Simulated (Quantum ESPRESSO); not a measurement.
# Bands by layer and vacuum level of the (100) face of rock-salt LiF (16-atom slab), part 4 of 5

Wanted: the bands by layer, the work function or ionisation potential, and valence spectra of the (100) face of rock-salt LiF (16-atom slab).

Quantum ESPRESSO 7.5; DFT, PBEsol, plane waves, ultrasoft GBRV pseudopotentials, scalar-relativistic.

So far, gap on the k-mesh (eV): step 2 (relaxation) 6.93; step 3 (self-consistent run) 6.92.

### 6. Bands by layer

The bands are solved at chosen points on the fixed potential, and their plane-wave coefficients give each state's share by layer.

bands.in

```
&control
  calculation = 'bands'
  prefix = 'pes'
  outdir = './tmp'
  pseudo_dir = './pp'
  verbosity = 'high'
/
&system
  ibrav = 0
  nat = 16
  ntyp = 2
  ecutwfc = 40.0
  ecutrho = 200.0
  occupations = 'smearing'
  nbnd = 53
  smearing = 'fd'
  degauss = 0.00147
/
&electrons
  conv_thr = 9.6e-08
  mixing_beta = 0.3
  electron_maxstep = 120
  mixing_mode = 'local-TF'
  diago_full_acc = .true.
/
ATOMIC_SPECIES
F 18.9984 f_pbesol_v1.4.uspp.F.UPF
Li 6.9400 li_pbesol_v1.4.uspp.F.UPF
CELL_PARAMETERS angstrom
 2.848225940 0.000000000 0.000000000
 -2.848225940 2.848225940 0.000000000
 0.000000000 0.000000000 30.097998200
ATOMIC_POSITIONS crystal
F 1.000000000 0.500000000 0.733287930
Li 1.000000000 1.000000000 0.731165690
F 1.000000000 1.000000000 0.666226990
Li 1.000000000 0.500000000 0.666715010
F 1.000000000 0.500000000 0.600144150
Li 1.000000000 1.000000000 0.600116030
F 1.000000000 1.000000000 0.533457370
Li 1.000000000 0.500000000 0.533457370
F 1.000000000 0.500000000 0.466542630
Li 1.000000000 1.000000000 0.466542630
F 1.000000000 1.000000000 0.399855850
Li 1.000000000 0.500000000 0.399883970
F 1.000000000 0.500000000 0.333773010
Li 1.000000000 1.000000000 0.333284990
F 1.000000000 1.000000000 0.266712070
Li 1.000000000 0.500000000 0.268834310
K_POINTS crystal
30
 0.50000000 0.00000000 0.00000000 1
 0.45000000 0.00000000 0.00000000 1
 0.40000000 0.00000000 0.00000000 1
 0.35000000 0.00000000 0.00000000 1
 0.30000000 0.00000000 0.00000000 1
 0.25000000 0.00000000 0.00000000 1
 ! [... 22 more points ...]
 0.07142857 0.07142857 0.00000000 1
 0.03571429 0.03571429 0.00000000 1
```

The run is started by

```bash
OMP_NUM_THREADS=1 mpirun -n 4 pw.x -nk 4 -in bands.in > bands.out
```

The program printed:

```text
[banner, memory and clock lines left out]
Program PWSCF v.7.5 starts

          URL

     Atomic positions and unit cell read from directory:
     ./tmp/pes.save/

     Message from routine setup:
     using ibrav=0 with symmetry is DISCOURAGED, use correct ibrav instead

     G-vector sticks info

     bravais-lattice index     =            0
     lattice parameter (alat)  =       5.3824  a.u.
     unit-cell volume          =    1647.7188 (a.u.)^3
     number of atoms/cell      =           16
     number of atomic types    =            2
     number of electrons       =        80.00
     number of Kohn-Sham states=           53
     kinetic-energy cutoff     =      40.0000  Ry
     charge density cutoff     =     200.0000  Ry
     Exchange-correlation= SLA  PW   PSX  PSC
                           (   1   4  10   8   0   0   0)

     celldm(1)=   5.382367  celldm(2)=   0.000000  celldm(3)=   0.000000
     celldm(4)=   0.000000  celldm(5)=   0.000000  celldm(6)=   0.000000

     crystal axes: (cart. coord. in units of alat)
               a(1) = (   1.000000   0.000000   0.000000 )
               a(2) = (  -1.000000   1.000000   0.000000 )
               a(3) = (   0.000000   0.000000  10.567279 )

     reciprocal axes: (cart. coord. in units 2 pi/alat)
               b(1) = (  1.000000  1.000000 -0.000000 )
               b(2) = (  0.000000  1.000000  0.000000 )
               b(3) = (  0.000000 -0.000000  0.094632 )

     PseudoPot. # 1 for F  read from file:
     ./pp/f_pbesol_v1.4.uspp.F.UPF
     Pseudo is Ultrasoft, Zval =  7.0
     Generated by new atomic code, or converted to UPF format
     Using radial grid of  799 points,  4 beta functions with:
                l(1) =   0
                l(2) =   0
                l(3) =   1
                l(4) =   1
     Q(r) pseudized with  8 coefficients,  rinner =    0.950   0.950   0.950

     PseudoPot. # 2 for Li read from file:
     ./pp/li_pbesol_v1.4.uspp.F.UPF
     Pseudo is Ultrasoft, Zval =  3.0
     Generated by new atomic code, or converted to UPF format
     Using radial grid of  751 points,  5 beta functions with:
                l(1) =   0
                l(2) =   0
                l(3) =   0
                l(4) =   1
                l(5) =   1
     Q(r) pseudized with 10 coefficients,  rinner =    1.150   1.150   1.150

     atomic species   valence    mass     pseudopotential
     F                 7.00    18.99840     F ( 1.00)
     Li                3.00     6.94000     Li( 1.00)

     16 Sym. Ops., with inversion, found ( 8 have fractional translation)

                                    s                        frac. trans.

      isym =  1     identity

 cryst.   s( 1) = (     1          0          0      )
                  (     0          1          0      )
                  (     0          0          1      )

 cart.    s( 1) = (  1.0000000  0.0000000  0.0000000 )
                  (  0.0000000  1.0000000  0.0000000 )
                  (  0.0000000  0.0000000  1.0000000 )

      isym =  2     180 deg rotation - cart. axis [0,0,1]

 cryst.   s( 2) = (    -1          0          0      )
                  (     0         -1          0      )
                  (     0          0          1      )

 cart.    s( 2) = ( -1.0000000  0.0000000  0.0000000 )
                  (  0.0000000 -1.0000000  0.0000000 )
                  (  0.0000000  0.0000000  1.0000000 )

      isym =  3     180 deg rotation - cart. axis [0,1,0]

 cryst.   s( 3) = (    -1          0          0      )    f =(  0.0000000 )
                  (     2          1          0      )       ( -0.5000000 )
                  (     0          0         -1      )       (  0.0000000 )

 cart.    s( 3) = ( -1.0000000  0.0000000  0.0000000 )    f =(  0.5000000 )
                  (  0.0000000  1.0000000  0.0000000 )       ( -0.5000000 )
                  (  0.0000000  0.0000000 -1.0000000 )       (  0.0000000 )

      isym =  4     180 deg rotation - cart. axis [1,0,0]

 cryst.   s( 4) = (     1          0          0      )    f =(  0.0000000 )
                  (    -2         -1          0      )       (  0.5000000 )
                  (     0          0         -1      )       (  0.0000000 )

 cart.    s( 4) = (  1.0000000  0.0000000  0.0000000 )    f =( -0.5000000 )
                  (  0.0000000 -1.0000000  0.0000000 )       (  0.5000000 )
                  (  0.0000000  0.0000000 -1.0000000 )       (  0.0000000 )

      isym =  5     180 deg rotation - cart. axis [1,1,0]

 cryst.   s( 5) = (     1          1          0      )    f =(  0.0000000 )
                  (     0         -1          0      )       (  0.5000000 )
                  (     0          0         -1      )       (  0.0000000 )

 cart.    s( 5) = (  0.0000000  1.0000000  0.0000000 )    f =( -0.5000000 )
                  (  1.0000000  0.0000000  0.0000000 )       (  0.5000000 )
                  (  0.0000000  0.0000000 -1.0000000 )       (  0.0000000 )

      isym =  6     180 deg rotation - cart. axis [1,-1,0]

 cryst.   s( 6) = (    -1         -1          0      )    f =(  0.0000000 )
                  (     0          1          0      )       (  0.5000000 )
                  (     0          0         -1      )       (  0.0000000 )

 cart.    s( 6) = (  0.0000000 -1.0000000  0.0000000 )    f =( -0.5000000 )
                  ( -1.0000000  0.0000000  0.0000000 )       (  0.5000000 )
                  (  0.0000000  0.0000000 -1.0000000 )       (  0.0000000 )

      isym =  7      90 deg rotation - cart. axis [0,0,-1]

 cryst.   s( 7) = (    -1         -1          0      )
                  (     2          1          0      )
                  (     0          0          1      )

 cart.    s( 7) = (  0.0000000  1.0000000  0.0000000 )
                  ( -1.0000000  0.0000000  0.0000000 )
                  (  0.0000000  0.0000000  1.0000000 )

      isym =  8      90 deg rotation - cart. axis [0,0,1]

 cryst.   s( 8) = (     1          1          0      )
                  (    -2         -1          0      )
                  (     0          0          1      )

 cart.    s( 8) = (  0.0000000 -1.0000000  0.0000000 )
                  (  1.0000000  0.0000000  0.0000000 )
                  (  0.0000000  0.0000000  1.0000000 )

      isym =  9     inversion

 cryst.   s( 9) = (    -1          0          0      )    f =(  0.0000000 )
[...]
cart.    s( 9) = ( -1.0000000  0.0000000  0.0000000 )    f =( -0.5000000 )
[...]
isym = 10     inv. 180 deg rotation - cart. axis [0,0,1]

 cryst.   s(10) = (     1          0          0      )    f =(  0.0000000 )
[...]
cart.    s(10) = (  1.0000000  0.0000000  0.0000000 )    f =(  0.5000000 )
[...]
k(   11) = (   0.0000000   0.0000000   0.0000000), wk =   0.0666667
        k(   12) = (   0.0000000   0.0833333   0.0000000), wk =   0.0666667
        k(   13) = (   0.0000000   0.1666667   0.0000000), wk =   0.0666667
        k(   14) = (   0.0000000   0.2500000   0.0000000), wk =   0.0666667
        k(   15) = (   0.0000000   0.3333333   0.0000000), wk =   0.0666667
        k(   16) = (   0.0000000   0.4166667   0.0000000), wk =   0.0666667
[...]
cryst. coord.
[...]
k(   23) = (   0.2857143   0.2857143   0.0000000), wk =   0.0666667
        k(   24) = (   0.2500000   0.2500000   0.0000000), wk =   0.0666667
        k(   25) = (   0.2142857   0.2142857   0.0000000), wk =   0.0666667
        k(   26) = (   0.1785714   0.1785714   0.0000000), wk =   0.0666667
        k(   27) = (   0.1428571   0.1428571   0.0000000), wk =   0.0666667
        k(   28) = (   0.1071429   0.1071429   0.0000000), wk =   0.0666667
        k(   29) = (   0.0714286   0.0714286   0.0000000), wk =   0.0666667
        k(   30) = (   0.0357143   0.0357143   0.0000000), wk =   0.0666667

     Dense  grid:    78593 G-vectors     FFT dimensions: (  25,  36, 270)

     Smooth grid:    56321 G-vectors     FFT dimensions: (  24,  32, 240)

     Dynamical RAM for                 wfc:       5.69 MB

     Dynamical RAM for     wfc (w. buffer):       5.69 MB

     Dynamical RAM for           str. fact:       2.40 MB

     Dynamical RAM for           local pot:       0.00 MB

     Dynamical RAM for          nlocal pot:      14.61 MB

     Dynamical RAM for                qrad:       0.97 MB

     Dynamical RAM for          rho,v,vnew:       9.16 MB

     Dynamical RAM for           G-vectors:       4.93 MB

     Dynamical RAM for          h,s,v(r/c):       0.51 MB

     Dynamical RAM for          <psi|beta>:       0.11 MB

     Dynamical RAM for                 psi:      11.39 MB

     Dynamical RAM for                hpsi:      11.39 MB

     Dynamical RAM for                spsi:      11.39 MB

     Dynamical RAM for      wfcinit/wfcrot:      11.45 MB

     Dynamical RAM for           addusdens:      18.89 MB

     The potential is recalculated from file :
     ./tmp/pes.save/charge-density

     negative rho (up, down):  2.042E-04 0.000E+00
     Starting wfcs are   72 randomized atomic wfcs

     Band Structure Calculation
     Davidson diagonalization with overlap

     Computing kpt #:     1  of     8 on this pool

     Computing kpt #:     2  of     8 on this pool

     Computing kpt #:     3  of     8 on this pool

     Computing kpt #:     4  of     8 on this pool

     Computing kpt #:     5  of     8 on this pool

     Computing kpt #:     6  of     8 on this pool

     Computing kpt #:     7  of     8 on this pool

     Computing kpt #:     8  of     8 on this pool

     ethr =  1.20E-10,  avg # of iterations = 50.6

     End of band structure calculation

          k = 0.5000 0.5000 0.0000 (  6984 PWs)   bands (ev):

   -43.5283 -43.5283 -43.3331 -43.3331 -43.3195 -43.3195 -43.3061 -43.3061
   -22.4660 -22.4660 -22.3697 -22.3697 -22.3553 -22.3553 -21.9817 -21.9817
    -6.2235  -6.2234  -6.0684  -6.0684  -5.7660  -5.7660  -5.3812  -5.3811
    -4.9894  -4.9894  -4.6636  -4.6636  -4.4093  -4.4093  -4.2518  -4.2518
    -4.2511  -4.2510  -4.1510  -4.1510  -4.0507  -4.0507  -3.5093  -3.5093
    11.3671  11.3671  11.4354  11.4354  11.4354  11.4354  11.4786  11.4786
    11.5978  11.5978  11.8163  11.8164  12.0858

          k = 0.4500 0.4500 0.0000 (  6982 PWs)   bands (ev):

   -43.5291 -43.5291 -43.3339 -43.3339 -43.3208 -43.3198 -43.3069 -43.3069
   -22.4787 -22.4785 -22.3851 -22.3797 -22.3747 -22.3596 -21.9941 -21.9941
    -6.1803  -6.1447  -6.0266  -6.0002  -5.7263  -5.7163  -5.3556  -5.3442
    -4.9906  -4.9555  -4.6867  -4.6331  -4.4397  -4.3823  -4.2644  -4.2473
    -4.2265  -4.2041  -4.1283  -4.1208  -4.0170  -4.0156  -3.5101  -3.5101
    10.5497  10.5535  11.1727  11.1729  11.1979  11.2847  11.4424  11.4444
    11.4894  11.5253  11.6180  11.8490  11.9174

          k = 0.4000 0.4000 0.0000 (  6994 PWs)   bands (ev):

   -43.5316 -43.5316 -43.3366 -43.3366 -43.3250 -43.3212 -43.3091 -43.3090
   -22.5170 -22.5167 -22.4340 -22.4271 -22.4009 -22.3706 -22.0285 -22.0285
    -6.0538  -5.9190  -5.9036  -5.8069  -5.6097  -5.5787  -5.2882  -5.2358
    -4.9982  -4.8564  -4.7578  -4.5524  -4.5440  -4.3033  -4.2440  -4.2296
[...]
11.1832  11.4367  11.4623  11.4728  11.5285

          k = 0.3500 0.3500 0.0000 (  7022 PWs)   bands (ev):

[...]
10.2956  10.9525  10.9920  11.4999  11.5276

          k = 0.3000 0.3000 0.0000 (  7004 PWs)   bands (ev):

[...]
9.6891  10.0360  10.5439  11.3095  11.4265

          k = 0.2500 0.2500 0.0000 (  7064 PWs)   bands (ev):

[...]
8.8863   9.5823  10.0792  10.6795  11.2003

          k = 0.2000 0.2000 0.0000 (  7080 PWs)   bands (ev):

[...]
8.4667   9.3505   9.5084  10.4446  10.9357

          k = 0.1500 0.1500 0.0000 (  7083 PWs)   bands (ev):

[...]
8.1828   9.0641   9.2145  10.3661  10.5955

          k = 0.1000 0.1000 0.0000 (  7085 PWs)   bands (ev):

[...]
7.9566   8.8042   9.1266  10.3330  10.3423

          k = 0.0500 0.0500 0.0000 (  7095 PWs)   bands (ev):

[...]
7.8036   8.6840   9.0695  10.1918  10.3367

          k = 0.0000 0.0000 0.0000 (  7139 PWs)   bands (ev):

[...]
7.7497   8.6505   9.0486  10.1496  10.3359

          k = 0.0000 0.0833 0.0000 (  7099 PWs)   bands (ev):

[...]
7.8207   8.6943   9.0718  10.2048  10.3301

          k = 0.0000 0.1667 0.0000 (  7091 PWs)   bands (ev):

[...]
7.9695   8.8309   9.0708  10.2478  10.3456

          k = 0.0000 0.2500 0.0000 (  7071 PWs)   bands (ev):

[...]
8.0144   8.9222   9.0861  10.0216  10.3878

          k = 0.0000 0.3333 0.0000 (  7031 PWs)   bands (ev):

[...]
8.2521   8.7811   9.1344   9.9327  10.0349

          k = 0.0000 0.4167 0.0000 (  7047 PWs)   bands (ev):

[...]
8.3719   8.7673   9.0820   9.4369   9.5946

[...]
k = 0.2857 0.5714 0.0000 (  7006 PWs)   bands (ev):

[...]
10.1752  10.3002  10.6595  10.8673  11.0389

          k = 0.2500 0.5000 0.0000 (  6994 PWs)   bands (ev):

[...]
9.9757   9.9757  10.2529  10.2529  10.7240

          k = 0.2143 0.4286 0.0000 (  6984 PWs)   bands (ev):

[...]
9.4813   9.6691  10.0391  10.3078  10.4373

          k = 0.1786 0.3571 0.0000 (  7024 PWs)   bands (ev):

[...]
8.9840   9.5068   9.7233  10.4883  10.6197

          k = 0.1429 0.2857 0.0000 (  7066 PWs)   bands (ev):

[...]
8.4278   9.1638   9.5858  10.2694  10.6707

          k = 0.1071 0.2143 0.0000 (  7084 PWs)   bands (ev):

[...]
8.1895   9.1433   9.1560  10.2566  10.6075

          k = 0.0714 0.1429 0.0000 (  7096 PWs)   bands (ev):

[...]
-3.5399  -3.4749  -3.4165  -3.3248  -3.2857  -3.2589  -3.2293  -3.2068
     4.2731   4.3189   5.1080   5.9614   6.3673   6.7936   6.9666   7.5856
     7.9910   8.8408   9.1205  10.3145  10.3689

          k = 0.0357 0.0714 0.0000 (  7100 PWs)   bands (ev):

   -43.5681 -43.5681 -43.3915 -43.3827 -43.3723 -43.3513 -43.3272 -43.3184
   -23.0419 -23.0035 -22.8931 -22.7356 -22.5618 -22.4186 -22.2761 -22.2713
    -6.1159  -5.8292  -5.3556  -4.8021  -4.3039  -4.2693  -4.1737  -4.1685
    -4.0721  -4.0045  -3.9356  -3.8309  -3.7617  -3.6663  -3.5671  -3.5283
    -3.4158  -3.3668  -3.3538  -3.2784  -3.2480  -3.2472  -3.2046  -3.1943
     3.9308   3.9787   4.7576   5.6093   6.0190   6.5477   6.6603   7.4348
     7.8172   8.6927   9.0734  10.2027  10.3349

     XML data file, pseudopotentials, collected wavefunctions

                                        0.00s GPU  (     546 calls)
```

The job ended after 55 s (4 MPI ranks of Arm Neoverse V2, shared host).

A(k,E), total over k along the path and E. Zero: valence-band maximum.

Values in eV⁻¹, 12 rows by 16 columns, each cell a mean:
```
 0.0  0.0  0.0  0.4  1.2  0.1  0.0  0.0  0.0  0.0  0.0  0.0  0.4  1.1  0.0  0.0
 0.0  0.0  0.0  0.1  0.1  0.0  0.0  0.0  0.0  0.0  0.0  0.0  0.0  0.1  0.0  0.0
 0.0  0.0  0.0  0.1  0.1  0.0  0.0  0.0  0.0  0.0  0.0  0.0  0.0  0.1  0.0  0.0
 0.1  0.1  0.1  0.1  0.1  0.1  0.1  0.1  0.1  0.1  0.1  0.1  0.1  0.1  0.1  0.1
 0.1  0.1  0.1  0.2  0.2  0.2  0.1  0.1  0.1  0.1  0.1  0.1  0.2  0.2  0.2  0.1
 0.2  0.3  0.4  0.6  0.6  0.6  0.6  0.5  0.4  0.3  0.3  0.4  0.6  0.6  0.6  0.6
 2.6  4.0  6.8  9.3 10.1  9.2  9.3  9.1  6.5  4.2  5.0  7.7  9.4 10.0  9.2  9.3
 9.7  8.9  8.4  7.4  6.8  6.9  5.1  4.8  7.3  8.9  8.5  7.4  7.3  6.8  6.7  4.9
 6.0  6.7  4.6  2.7  2.3  3.4  5.1  5.5  6.0  6.6  6.2  4.6  2.7  2.3  3.7  5.3
 1.9  0.6  0.3  0.5  0.7  0.4  0.4  0.4  0.4  0.5  0.5  0.3  0.5  0.7  0.4  0.4
 0.2  0.1  0.1  0.1  0.1  0.1  0.1  0.1  0.1  0.1  0.1  0.1  0.1  0.1  0.1  0.1
 0.1  0.1  0.1  0.1  0.1  0.1  0.1  0.1  0.1  0.1  0.1  0.1  0.1  0.1  0.1  0.1
```
Columns: k along the path (Å⁻¹) from 0 to 6.23 (not evenly spaced); rows upwards: E (eV) from -6.32 to 7.08.

(Continued in part 5 of 5.)

[Logs are printed without paths, hosts, clocks, repeated set-up lines and the standing remarks that a program may print on its own settings, such as how far it seeks lower states.]

[Hosts, paths, dates, database ids (printed as entryN), source tags and the programs' standing remarks are cut or masked in the printed files.]

[Maps of the electrostatic potential energy from the unnamed code leave out the sawtooth potential of an applied field or a dipole correction, so their vacuum need not be flat; work functions include it.]
